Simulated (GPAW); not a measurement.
# Nb L₃ ELNES/XANES of NbRh3 (Pm-3m) from DFT, part 2 of 3

Aim: the near-edge shape at the Nb L₃ edge of NbRh3 (Pm-3m), and what the core hole does to it.

GPAW 26.7.0; X-ray absorption from dipole matrix elements to empty bands, plane-wave PAW LDA.

So far. Step 2 (Ground state of the crystal): The mesh shows no gap, so the system is treated as a metal and the core electron is put at the Fermi level (neutral cell). Step 3 (Spectrum without a core hole, Nb atom 4): Main maxima below 30 eV (height): 1.8 eV (3.91), 5.6 eV (0.91), 9.8 eV (0.60), 15.8 eV (0.89), 22.2 eV (0.55) and 29.8 eV (0.73). At an L edge the dipole rule selects empty d (and weakly s) states on the absorber, and the strong line at the onset measures the empty part of its d band.

## 5. Spectrum with XCH, Nb atom 4

The holes are 5.5 Å apart. In GPAW the data set carries the hole's charge, so charge=0 means a charged cell and charge=-1 a neutral one. The excited electron is kept in the cell, where it fills the lowest empty states and screens the hole. After the field has converged, empty bands are computed with the density fixed and the dipole matrix elements are summed.

xas.py

```python
import numpy as np
from ase import Atoms
from ase.parallel import parprint, paropen
from gpaw import GPAW, PW, FermiDirac, Mixer, MixerDif, setup_paths
from gpaw.test import gen
setup_paths.insert(0, '.')
gen('Nb', name='fch2p', xcname='LDA', corehole=(2, 1, 1), write_xml=True)
from gpaw.mpi import world
world.barrier()

atoms = Atoms('Rh6Nb2',
    cell=[[3.865, 0, 3.865],
     [0, 3.865, 3.865],
     [-3.865, -3.865, 0]],
    scaled_positions=[[0, 0, 0.5],
     [0.5, 0.5, 0],
     [0.5, 0, 0],
     [0, 0.5, 0.5],
     [0, 0.5, 0],
     [0.5, 0, 0.5],
     [0, 0, 0],
     [0.5, 0.5, 0.5]],
    pbc=True)
atoms.calc = calc = GPAW(legacy_gpaw=True, mode=PW(430, force_complex_dtype=True), xc='LDA', setups={6: 'fch2p'},
    kpts={'size': (6, 6, 6), 'gamma': True}, occupations=FermiDirac(0.1),
    charge=-1, mixer=Mixer(0.1, 5, 50), maxiter=150,
    convergence={'density': 0.0001, 'eigenstates': 1e-6}, txt='scf.txt')
energy = atoms.get_potential_energy() + calc.get_reference_energy()
ef = calc.get_fermi_level()
out = dict(energy=energy, fermi=ef, forces=atoms.get_forces().tolist())
parprint(f'all-electron energy {energy:.4f} eV, Fermi level {ef:.4f} eV')
ev = np.array([[calc.get_eigenvalues(k, s) for k in range(len(calc.get_ibz_k_points()))] for s in range(calc.get_number_of_spins())])
out['homo'], out['lumo'], out['counts'] = ev[ev < ef].max(), ev[ev > ef].min(), sorted(set((ev < ef).sum((0, 2)).tolist()))
out['filled'] = (ev[:, 0] < ef).sum(1).tolist()

from ase.units import Ha
from gpaw.xas import dipole_matrix_elements
nb = int(calc.get_number_of_electrons() / 2) + 112
top, nb = nb, nb + 8 + nb // 12
nscf = calc.fixed_density(kpts={'size': (6, 6, 6), 'gamma': True}, nbands=nb,
    convergence={'bands': top, 'eigenstates': 5e-3}, maxiter=60, txt='nscf.txt')
cell = atoms.cell.array
ops = [cell.T @ U.T @ np.linalg.inv(cell.T) for U in nscf.wfs.kd.symmetry.op_scc]
E = np.arange(-6, 34, 0.1)
fwhm = np.interp(E, [4, 25], [1.66, 3.5])
Y, X, zero, highest = 0, 0, 1e9, 1e9
for spin in range(nscf.get_number_of_spins()):
    wfs = nscf.wfs
    mine = wfs.bd.get_slice()  # this rank's bands
    A = dipole_matrix_elements(wfs.setups[6])
    eps = np.zeros((wfs.kd.nibzkpts, nb))
    d = np.zeros((3, A.shape[1], wfs.kd.nibzkpts, nb), complex)
    for kpt in wfs.kpt_u:
        if kpt.s == spin and 6 in kpt.P_ani:
            eps[kpt.k, mine] = kpt.eps_n * Ha
            d[:, :, kpt.k, mine] = (kpt.weight * wfs.nspins / 2) ** 0.5 * np.inner(A, kpt.P_ani[6])
    world.sum(eps)
    world.sum(d)
    T = np.einsum('amkn,bmkn->abkn', d, d.conj()).real
    T = sum(np.einsum('ai,ijkn,bj->abkn', R, T, R) for R in ops) / len(ops)
    empty = eps > ef
    zero, highest = min(zero, eps[empty].min()), min(highest, eps[:, top - 1].min())
    lines = [(eps, T, empty)] if spin == 0 else lines + [(eps, T, empty)]
for eps, T, empty in lines:
    f = np.einsum('aakn->akn', T).reshape(3, -1)
    x = eps.ravel() - zero
    w = np.interp(x, E, fwhm) / 2.35482
    g = np.exp(-0.5 * ((E[:, None] - x) / w) ** 2) / (w * (2 * np.pi) ** 0.5)
    Y = Y + (f * empty.ravel()) @ g.T
    X = X + (f * ~empty.ravel()) @ g.T
out.update(E=E.round(2).tolist(), xas=Y.tolist(), xes=X.tolist(), zero=zero, valid=highest - zero, nk=len(eps), nb=nb)
for i in range(0, len(E), 10):
    parprint(f'{E[i]:7.2f}', *(f'{v:10.3e}' for v in Y[:, i]))
import json
with paropen('out.json', 'w') as f:
    json.dump(out, f)
```

Started as:

```
OMP_NUM_THREADS=1 mpirun -n 4 gpaw python xas.py
```

Numbers of over 12 decimals in the logs are rounded to 6 here.

Output:

```text
Input parameters:
  charge: -1
  convergence: {density: 0.0001,
                eigenstates: 1e-06}
  kpts: {gamma: True,
         size: (6, 6, 6)}
  maxiter: 150
  mixer: {backend: pulay,
          beta: 0.1,
          method: separate,
          nmaxold: 5,
          weight: 50}
  mode: {ecut: 430.0,
         force_complex_dtype: True,
         name: pw}
  occupations: {fixmagmom: False,
                name: fermi-dirac,
                width: 0.1}
  setups: {6: fch2p}

Initialize ...

[... PAW data sets ...]

Reference energy: -985247.173691  # eV

Spin-paired calculation

[... convergence settings ...]
Symmetries present (total): 48
  [... symmetry matrices ...]

216 k-points: 6 x 6 x 6 Monkhorst-Pack grid + [1/12,1/12,1/12]
16 k-points in the irreducible part of the Brillouin zone
       k-points in crystal coordinates                weights
   0:     0.00000000    0.00000000    0.00000000          1/216
   1:     0.16666667    0.16666667   -0.16666667          8/216
   2:     0.16666667    0.16666667    0.00000000          6/216
   3:     0.33333333    0.16666667   -0.16666667         12/216
   4:     0.33333333    0.33333333   -0.33333333          8/216
   5:     0.33333333    0.33333333   -0.16666667         24/216
   6:     0.33333333    0.33333333    0.00000000          6/216
   7:     0.33333333    0.33333333    0.33333333         12/216
   8:     0.50000000    0.33333333   -0.33333333         24/216
   9:     0.50000000    0.33333333   -0.16666667         24/216
          ...
  15:     0.50000000    0.50000000    0.50000000          4/216

Wave functions: Plane wave expansion
  Cutoff energy: 430.000 eV
  Number of coefficients (min, max): 2277, 2362
  Pulay-stress correction: 0.000000 eV/Ang^3 (de/decut=0.000000)
  Using FFTW library
  Wavefunction extrapolation:
    Improved wavefunction reuse through dual PAW basis

Occupation numbers: Fermi-Dirac:
  width: 0.1000  # eV

Eigensolver
   Davidson(niter=2)

Densities:
  Coarse grid: 27*27*27 grid
  Fine grid: 54*54*54 grid
  Total Charge: 0.000000

Density mixing:
  Method: separate
  Backend: pulay
  Linear mixing parameter: 0.1
  old densities: 5
  Width of damping distribution: 1.1
  Damping of long wavelength oscillations: 50

[... Hamiltonian set-up ...]
Number of atoms: 8
Number of atomic orbitals: 98
Number of bands in calculation: 75
Number of valence electrons: 117
Bands to converge: occupied

... initialized

Initializing position-dependent things.

Density initialized from atomic densities
Creating initial wave functions:
  75 bands from LCAO basis set

                   Rh
             Nb
              Rh
        Rh        Rh

            Rh
             Nb
       Rh

Atomic positions and initial magnetic moments

Positions:
   0 Rh    -1.932500   -1.932500    0.000000    ( 0.0000,  0.0000,  0.0000)
   1 Rh     1.932500    1.932500    3.865000    ( 0.0000,  0.0000,  0.0000)
   2 Rh     1.932500    0.000000    1.932500    ( 0.0000,  0.0000,  0.0000)
   3 Rh    -1.932500    0.000000    1.932500    ( 0.0000,  0.0000,  0.0000)
   4 Rh     0.000000    1.932500    1.932500    ( 0.0000,  0.0000,  0.0000)
   5 Rh     0.000000   -1.932500    1.932500    ( 0.0000,  0.0000,  0.0000)
   6 Nb     0.000000    0.000000    0.000000    ( 0.0000,  0.0000,  0.0000)
   7 Nb     0.000000    0.000000    3.865000    ( 0.0000,  0.0000,  0.0000)

Unit cell:
           periodic     x           y           z      points  spacing
  1. axis:    yes    3.865000    0.000000    3.865000    27     0.1653
  2. axis:    yes    0.000000    3.865000    3.865000    27     0.1653
  3. axis:    yes   -3.865000   -3.865000    0.000000    27     0.1653

  Lengths:   5.465935   5.465935   5.465935
  Angles:  120.000000 120.000000  60.000000

Effective grid spacing dv^(1/3) = 0.1804

iter:   1   -96.610055
iter:   2   -92.077061   -1.19  -1.20
iter:   3   -88.525595   -1.31  -1.31
iter:   4   -87.417810   -1.27  -1.55
iter:   5   -87.387180   -2.87  -2.03
iter:   6   -87.378776c  -2.76  -2.00
iter:   7   -87.299091   -2.62  -2.12
iter:   8   -87.286884   -3.68  -2.61
iter:   9   -87.283721c  -3.90  -2.86
iter:  10   -87.283834c  -4.59  -3.06
iter:  11   -87.283344c  -4.61  -3.26
iter:  12   -87.283071c  -5.13  -3.56
iter:  13   -87.283036c  -6.40c -3.80
iter:  14   -87.283039c  -6.66c -4.07c

Converged after 14 iterations.

Dipole moment: (-0.000000, 0.000000, -0.000000) |e|*Ang

Energy contributions relative to reference atoms: (reference = -985247.173691)

Kinetic:        -32.622190
Potential:       +5.258100
External:        +0.000000
XC:             -58.917703
Entropy (-ST):   -0.201472
Local:           -0.900511
SIC:             +0.000000
--------------------------
Free energy:    -87.383775
Extrapolated:   -87.283039

Showing only first 2 kpts
 Kpt  Band  Eigenvalues  Occupancy
  0    56     12.71277    0.00042
  0    57     12.71277    0.00042
  0    58     12.83051    0.00013
  0    59     12.83051    0.00013

  1    56     12.04918    0.27760
  1    57     12.29906    0.02614
  1    58     12.59419    0.00138
[...]
Fermi level: 11.86665

No gap
No difference between direct/indirect transitions

Forces in eV/Ang:
  0 Rh    0.00000   -0.00000   -0.00000
  1 Rh    0.00000    0.00000   -0.00000
  2 Rh   -0.00000    0.00000   -0.00000
  3 Rh   -0.00000    0.00000    0.00000
  4 Rh    0.00000    0.00000    0.00000
  5 Rh   -0.00000    0.00000    0.00000
  6 Nb   -0.00000    0.00000    0.00000
  7 Nb    0.00000    0.00000    0.00000
Scalar-relativistic atomic LDA calculation for Nb (Niobium, Z=41)
Core hole in 2p state (2p occupation: 5.0)
750 radial gridpoints.
|------------------------------------------------|
|------------------------------------------------|
[... the atom generator's iteration count ...]

Energy contributions:
-------------------------
Kinetic:    +3834.748625
XC:          -110.463744
Potential:  -7450.550869
-------------------------
Total:      -3726.265988

state      eigenvalue         ekin         rmax
-----------------------------------------------
1s^2.0 :  -695.509026   875.489633        0.024
2s^2.0 :   -99.981726   179.335408        0.133
2p^5.0 :   -90.163761   173.145054        0.106
3s^2.0 :   -17.404259    47.824774        0.391
3p^6.0 :   -14.083798    44.572625        0.382
3d^10.0:    -8.600976    40.072350        0.322
4s^2.0 :    -2.669033    10.970190        0.999
4p^6.0 :    -1.758002     8.941794        1.076
4d^4.0 :    -0.486098     4.604147        1.348
5s^1.0 :    -0.406661     1.556746        2.750
5p^0.0 :    -0.251872     1.010601        3.376
-----------------------------------------------
(units: Bohr and Hartree)

Generating PAW setup
Kinetic energy of the core from tauc = 3809.567200
Cutoffs:
rc(s)=2.500
rc(p)=2.500
rc(d)=2.350
rc(vbar)=2.410
rc(comp)=2.400
rc(nct)=2.500

Kinetic energy of the core states: 3739.184151
Charge: 1.0
Core electrons: 27.0
Valence electrons: 13.0
Pseudo-core charge: 0.000259
Shape function alpha=1.736
Pseudo-electron charge 6.179870
state    eigenvalue         norm
--------------------------------
4s(2) :    -2.669033     0.376689
5s(1) :    -0.406661     0.988049
4p(6) :    -1.758002     0.308854
5p(0) :    -0.251872     0.970220
4d(4) :    -0.486098     0.646265
*d    :     0.513902
--------------------------------

Diagonalizing with gridspacing h=0.050

state   all-electron     PAW
-------------------------------
4s:      -2.669033    -2.669484
4p:      -1.758002    -1.758878
4d:      -0.486098    -0.486625
*f:                   -0.027948
-------------------------------
all-electron energy -985334.4567 eV, Fermi level 11.8667 eV
[...]
31.00  9.834e-06  9.834e-06  9.834e-06
  32.00  7.688e-06  7.688e-06  7.688e-06
  33.00  6.270e-06  6.270e-06  6.270e-06
```

Elapsed: 38 s, on 4 MPI ranks of AMD EPYC 9R14 (Zen 4), shared host; peak memory 0.34 GiB; 2.5 min of CPU time.

The Nb L₃ spectrum, Nb atom 4, excited-electron core hole (neutral cell) (energy from the lowest empty level; intensity scaled to a mean of 1 over the first 20 eV):

| E (eV) | intensity |
| --- | --- |
| -2.0 | 0.01 |
| -1.0 | 0.38 |
| 0.0 | 2.71 |
| 1.0 | 4.53 |
| 2.0 | 3.01 |
| 3.0 | 1.14 |
| 4.0 | 0.63 |
| 5.0 | 0.74 |
| 6.0 | 0.62 |
| 7.0 | 0.42 |
| 8.0 | 0.43 |
| 9.0 | 0.58 |
| 10.0 | 0.55 |
| 11.0 | 0.43 |
| 12.0 | 0.47 |
| 13.0 | 0.62 |
| 14.0 | 0.80 |
| 15.0 | 0.91 |
| 16.0 | 0.86 |
| 17.0 | 0.67 |
| 18.0 | 0.48 |
| 19.0 | 0.39 |
| 20.0 | 0.43 |
| 21.0 | 0.53 |
| 22.0 | 0.57 |
| 23.0 | 0.51 |
| 24.0 | 0.42 |
| 25.0 | 0.40 |
| 26.0 | 0.45 |
| 27.0 | 0.56 |
| 28.0 | 0.67 |
| 29.0 | 0.74 |
| 30.0 | 0.70 |
| 31.0 | 0.58 |
| 32.0 | 0.46 |

Main maxima below 30 eV (height): 1.0 eV (4.53), 5.0 eV (0.74), 9.4 eV (0.60), 15.2 eV (0.92), 22.0 eV (0.57) and 29.2 eV (0.74). 

## 6. Cell without a hole, the energy reference

The cell changes for the next run, so it gets a reference energy of its own.

scf.py

```python
import numpy as np
from ase import Atoms
from ase.parallel import parprint, paropen
from gpaw import GPAW, PW, FermiDirac, Mixer, MixerDif, setup_paths
from gpaw.test import gen
setup_paths.insert(0, '.')
gen('Nb', name='nch2p', xcname='LDA', corehole=(2, 1, 0), write_xml=True)
from gpaw.mpi import world
world.barrier()

atoms = Atoms('Rh3Nb',
    cell=[[3.865, 0, 0],
     [0, 3.865, 0],
     [0, 0, 3.865]],
    scaled_positions=[[0.5, 0.5, 0],
     [0.5, 0, 0.5],
     [0, 0.5, 0.5],
     [0, 0, 0]],
    pbc=True)
atoms.calc = calc = GPAW(legacy_gpaw=True, mode=PW(430, force_complex_dtype=True), xc='LDA', setups={3: 'nch2p'},
    kpts={'size': (6, 6, 6), 'gamma': True}, occupations=FermiDirac(0.1),
    charge=0, mixer=Mixer(0.1, 5, 50), maxiter=150,
    convergence={'density': 0.0001, 'eigenstates': 1e-6}, txt='scf.txt')
energy = atoms.get_potential_energy() + calc.get_reference_energy()
ef = calc.get_fermi_level()
out = dict(energy=energy, fermi=ef, forces=atoms.get_forces().tolist())
parprint(f'all-electron energy {energy:.4f} eV, Fermi level {ef:.4f} eV')
ev = np.array([[calc.get_eigenvalues(k, s) for k in range(len(calc.get_ibz_k_points()))] for s in range(calc.get_number_of_spins())])
out['homo'], out['lumo'], out['counts'] = ev[ev < ef].max(), ev[ev > ef].min(), sorted(set((ev < ef).sum((0, 2)).tolist()))
out['filled'] = (ev[:, 0] < ef).sum(1).tolist()
import json
with paropen('out.json', 'w') as f:
    json.dump(out, f)
```

Started as:

```
OMP_NUM_THREADS=1 mpirun -n 4 gpaw python scf.py
```

Output:

```text
Input parameters:
  convergence: {density: 0.0001,
                eigenstates: 1e-06}
  kpts: {gamma: True,
         size: (6, 6, 6)}
  maxiter: 150
  mixer: {backend: pulay,
          beta: 0.1,
          method: separate,
          nmaxold: 5,
          weight: 50}
  mode: {ecut: 430.0,
         force_complex_dtype: True,
         name: pw}
  occupations: {fixmagmom: False,
                name: fermi-dirac,
[...]
5s(1) :    -0.154075     0.979287
4p(6) :    -1.272113     0.378028
5p(0) :    -0.044881     0.981254
4d(4) :    -0.117890     0.772277
*d    :     0.882110
--------------------------------

Diagonalizing with gridspacing h=0.050

state   all-electron     PAW
-------------------------------
4s:      -2.147256    -2.147715
4p:      -1.272113    -1.273042
4d:      -0.117890    -0.118306
*f:                    0.064407
-------------------------------
all-electron energy -493862.7624 eV, Fermi level 11.8857 eV
[key lines of the parts left out:]
Converged after 13 iterations.
Dipole moment: (-0.000000, -0.000000, -0.000000) |e|*Ang
Free energy:    -39.884773
Fermi level: 11.88574
```

Wall time 6.6 s (4 MPI ranks); peak memory 0.19 GiB; 25 s of CPU time.

(Part 2 of 3 ends here.)

[Banner, clock and machine lines of the logs are left out without a mark of their own.]

[Logs are printed without paths, hosts, clocks, repeated set-up lines and the standing remarks that a program may print on its own settings, such as how far it seeks lower states.]

[Hosts, paths, dates, database ids (printed as entryN), source tags and the programs' standing remarks are cut or masked in the printed files.]

[Lists of maxima count a maximum above −3 eV only where it reaches 4 % of the highest in the window and stands out from its surroundings by 2 % of it (1.5 % where it reaches 55 %); shoulders and weaker maxima are passed over, and of the rest the first, up to two pre-edge ones and the few strongest are named.]
